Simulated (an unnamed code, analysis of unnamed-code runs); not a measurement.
# Migration in Li3As (P6_3/mmc): H_i hop between interstitial places, charge +1, part 3 of 3

Aim: the barrier of one jump in Li3As (P6_3/mmc) at charge +1: H_i hop between interstitial places. The model is a cell of 32 host atoms with 1 H put in; H is the atom that moves.

unnamed code; plane-wave PAW DFT, PBEsol; nudged elastic band between two relaxed defect structures at fixed charge in a uniform background.

So far, barrier forward (eV): step 5 (nudged elastic band, charge +1) 0.295.

## 6. Band with another choice: too few band iterations

This step: plane-wave PAW DFT, PBEsol; nudged elastic band between two relaxed defect structures at fixed charge in a uniform background.

qp1.try0/input.yaml reads:

```yaml
crystal:
  lattice:
    - [-6.49354879, 3.7490522, 7.72919095]
    - [6.49354879, -3.7490522, 7.72919095]
    - [2.1645163, 3.74905214, -7.72919095]
  atoms:
    - { symbol: Li, position: [0.11048473, 0.11870155, -0.00532293] }
    - { symbol: Li, position: [0.12438825, 0.62312912, 0.49774747] }
    - { symbol: Li, position: [0.62320886, 0.12156285, 0.49559413] }
    - { symbol: Li, position: [0.62039004, 0.61158074, -0.00559956] }
    - { symbol: Li, position: [0.38595871, 0.38985093, -0.00502519] }
    - { symbol: Li, position: [0.37213455, 0.87224276, 0.49656963] }
    - { symbol: Li, position: [0.87062029, 0.37066653, 0.49480107] }
    - { symbol: Li, position: [0.86989593, 0.86821104, -0.0047505] }
    - { symbol: Li, position: [0.12997753, 0.45027293, -0.00423921] }
    - { symbol: Li, position: [0.12943318, 0.96528982, 0.51352702] }
    - { symbol: Li, position: [0.61095889, 0.44706161, 0.4770067] }
    - { symbol: Li, position: [0.62546004, 0.95346454, -0.00481593] }
    - { symbol: Li, position: [0.25035804, 0.39295719, 0.57987275] }
    - { symbol: Li, position: [0.20485201, 0.87968943, -0.00365156] }
    - { symbol: Li, position: [0.69946529, 0.38139668, -0.00351258] }
    - { symbol: Li, position: [0.66493335, 0.80658119, 0.40837131] }
    - { symbol: Li, position: [0.37250355, 0.04563888, -0.00403216] }
    - { symbol: Li, position: [0.36435832, 0.54133852, 0.49773601] }
    - { symbol: Li, position: [0.8614846, 0.03826009, 0.49206981] }
    - { symbol: Li, position: [0.87901069, 0.54575644, -0.00337726] }
    - { symbol: Li, position: [0.29822378, 0.1265425, 0.50492336] }
    - { symbol: Li, position: [0.29648725, 0.61907509, -0.00526633] }
    - { symbol: Li, position: [0.80010646, 0.12231828, -0.00472796] }
    - { symbol: Li, position: [0.79048817, 0.6173977, 0.48878961] }
    - { symbol: As, position: [0.44548117, 0.28932454, 0.4832455] }
    - { symbol: As, position: [0.45037335, 0.80166235, -0.00369135] }
    - { symbol: As, position: [0.94957758, 0.30603661, -0.00280128] }
    - { symbol: As, position: [0.95637863, 0.80025953, 0.50541966] }
    - { symbol: As, position: [0.03335556, 0.18952028, 0.48621693] }
    - { symbol: As, position: [0.05320248, 0.7038868, -0.00424067] }
    - { symbol: As, position: [0.54699586, 0.20019516, -0.00396384] }
    - { symbol: As, position: [0.54261682, 0.69828317, 0.5038979] }
    - { symbol: H, position: [0.47914525, 0.52211106, 0.99329146] }
total_charge: 1
basis:
  ecutwfc: 420
  xc_grid: 2
hamiltonian:
  xc: pbesol
kpoints:
  mp_grid: { grid: [1, 1, 1] }
scf:
  occupations: { method: fermi_dirac, width: 0.01 }
  max_iter: 80
output:
  forces: true
neb:
  images: 7
  f_tol: 0.05
  climbing: true
  initial_path: linear
  max_iterations: 3
  order_check: false
  final_atoms:
    - { symbol: Li, position: [0.11162534, 0.1206672, -0.00839261] }
    - { symbol: Li, position: [0.12107713, 0.6291524, 0.49702898] }
[... 1 atom line left out ...]
    - { symbol: Li, position: [0.61525986, 0.62401237, -0.00842058] }
    - { symbol: Li, position: [0.35434148, 0.33490419, -0.03878846] }
[... 7 atom lines left out ...]
    - { symbol: Li, position: [0.20358149, 0.37582188, 0.49748077] }
[... 1 atom line left out ...]
    - { symbol: Li, position: [0.7048257, 0.37325284, -0.00361426] }
    - { symbol: Li, position: [0.71083525, 0.8930057, 0.5003689] }
[... 4 atom lines left out ...]
    - { symbol: Li, position: [0.28774512, 0.11984937, 0.48761533] }
    - { symbol: Li, position: [0.28436412, 0.6210389, -0.01311805] }
[... 1 atom line left out ...]
    - { symbol: Li, position: [0.8023791, 0.62580295, 0.50491524] }
[... 4 atom lines left out ...]
    - { symbol: As, position: [0.03179777, 0.19304523, 0.48467447] }
[... 1 atom line left out ...]
    - { symbol: As, position: [0.54536168, 0.19400837, -0.00113955] }
    - { symbol: As, position: [0.55131926, 0.70241654, 0.4804285] }
    - { symbol: H, position: [0.54193396, 0.61371321, 1.24817295] }
```

On the command line:

```
> dft run input.yaml --threads 4 --pin off --max-ram 7536MiB --backend cpu --events-out ev --progress --plain --runs-dir out
```

Numbers of over 12 decimals in the logs are rounded to 6 here.

The program printed:

```text
[... repeated set-up lines and file paths are left out, and long positions are rounded to six places ...]
Warning: neb: disabling space-group detection — the band's intermediate images generally break the endpoint symmetry, so no spatial operation reduces the k-mesh or symmetrises the density, except that a semilocal band can use its path's symmetry ahead of [...]
Engine: dft, x86_64-unknown-linux-gnu
Pseudopotentials: kind: paw
Pseudopotential: Li, paw, valence charge 3, recommended cutoff 420 eV (normal), Li.paw
Pseudopotential: As, paw, valence charge 15, recommended cutoff 420 eV (normal), As.paw
Pseudopotential: H, paw, valence charge 1, recommended cutoff 420 eV (normal), H.paw
Functional definition: PBEsol
  exchange = pbesol_x
  correlation = pbesol_c
parallel-image band execution: 4 concurrent image workers
NEB image 0
Crystal: 33 atoms, lattice volume = 501.772 Å³
Basis set: ecut = 420 eV, 9799 PW (Γ), exchange–correlation on 144×144×120 points (8 copies of the dense FFT grid, shifted against one another)
Bands: 129, of which v1, the nominal top of the filled ones, is band 96 counted from 1 (95 counted from 0)
Symmetry: 1 space group operations
k-points: 1
Non-local potential: Li, projectors of the file, l = 0: 3, l = 1: 2, l = 2: 1
Non-local potential: As, projectors of the file, l = 0: 2, l = 1: 2, l = 2: 3, l = 3: 1
Non-local potential: H, projectors of the file, l = 0: 2, l = 1: 1
PAW form: soft (Blöchl's): semilocal exchange-correlation on the pseudo side does not see the compensation charge
[...]
E_vxc        = -979.998526  (∫ρ·V_xc dr)
  E_paw        = -14824.113122  (= ΣΔE_a)
  E_vpaw       = 1551.111904  (= ΣTr[D̂ρ^β])
  E_aug_tail   = -0.000713  (compensation charges beyond the density's cutoff)
  E_ewald      = -12912.157866
  E_core_change = 7.731429  (= ΣΔE_core)
  E_smearing   = -0.000000  (= −TS)
  E_closure    = -0.000000  (closes the sum)
  E_deformation_potential = 13.285372  (in the stress; not in F)
  Σ components = -43413.818188   (vs F -43413.818188, Δ=0.00e0)
--- Forces (eV/Å), atoms counted from 1 ---
  atom   1  Li    -0.02271281    -0.00549409     0.03636352
  atom   2  Li     0.00962743    -0.03762350    -0.01571167
  [... 1 atom left out ...]
  atom   4  Li    -0.00335537    -0.02693776     0.13856506
  atom   5  Li    -0.02766961     0.00781210    -0.12593226
  [... 7 atoms left out ...]
  atom  13  Li    -0.03121964    -0.06066015     0.03248967
  [... 1 atom left out ...]
  atom  15  Li    -0.00991099     0.00742600     0.01501979
  atom  16  Li     0.10133304     0.04724142     0.04970448
  [... 4 atoms left out ...]
  atom  21  Li    -0.01777814    -0.00991239     0.02309066
  atom  22  Li     0.07653693    -0.08630805     0.00111263
  [... 1 atom left out ...]
  atom  24  Li    -0.04488004     0.08368301    -0.01226334
  [... 7 atoms left out ...]
  atom  32  As     0.00101917     0.02507436    -0.01638460
  atom  33  H      0.08819129     0.09586023    -0.13541399
  max |Σ_I F_I| component: 1.26e-5 eV/Å
--- Band table (eV) ---
  k-point 0: bands = ["-41.0074", "-40.7113", "-40.7076", "-40.7010", [... 121 left out ...] "10.6301", "10.7116", "10.8139", "10.8907"]
End of that report.
this run last wrote the band of iteration 3 to <dir>
Error: NEB band did not converge after 3 iterations: max|band force component| = 2.93e-1 eV/Å (threshold 5.0e-2); [...]
this run wrote the band of iteration 3 to <dir> as well, whether or not its events were kept: a new run's `neb.initial_path` can list its `images[].positions_ang`
a run's events are kept only if it was started with --events-out <file>, and are in that file
[key lines of the parts left out:]
Free energy (F): -43413.818188 eV
Fermi energy:    5.084058 eV
```

Run time: 1.9 min. Hardware: 4 threads of AMD EPYC 7R43, shared host; peak memory 1.8 GiB.

The run stopped before the relaxation met all its tests.

The program's message: “Error: NEB band did not converge after 3 iterations: max|band force component| = 2.93e-1 eV/Å (threshold 5.0e-2); [...]”

The fault put into the input: too few band iterations.

What was changed: too few band iterations.

Cause: the step limit was set far under what the optimiser needs. Fix: raise it, or go on from the last structure.

## 7. Outcome

* barrier forward: 0.30 eV
* barrier backward: 0.47 eV
* end less start: -0.17 eV
* hop length: 1.37 Å
* band iterations, as the log counts them: 8

The top of the band lies 0.30 eV above the start and 0.47 eV above the end. For hydrogen, zero-point energy and tunnelling change the rate much, so no rate follows from this barrier alone. The order of the top as a saddle was not checked for all atoms, so a bent path could be lower. No image-charge correction is applied; it largely cancels along a path if the charge stays localised alike. Limits: sampling at the zone centre alone can move energies of charged and open-shell states by tenths of an eV or more in cells of this size; periodic copies of the defect are only 8.7 Å apart.

[Logs are printed without paths, hosts, clocks, repeated set-up lines and the standing remarks that a program may print on its own settings, such as how far it seeks lower states.]

[Hosts, paths, dates, database ids (printed as entryN), source tags and the programs' standing remarks are cut or masked in the printed files.]
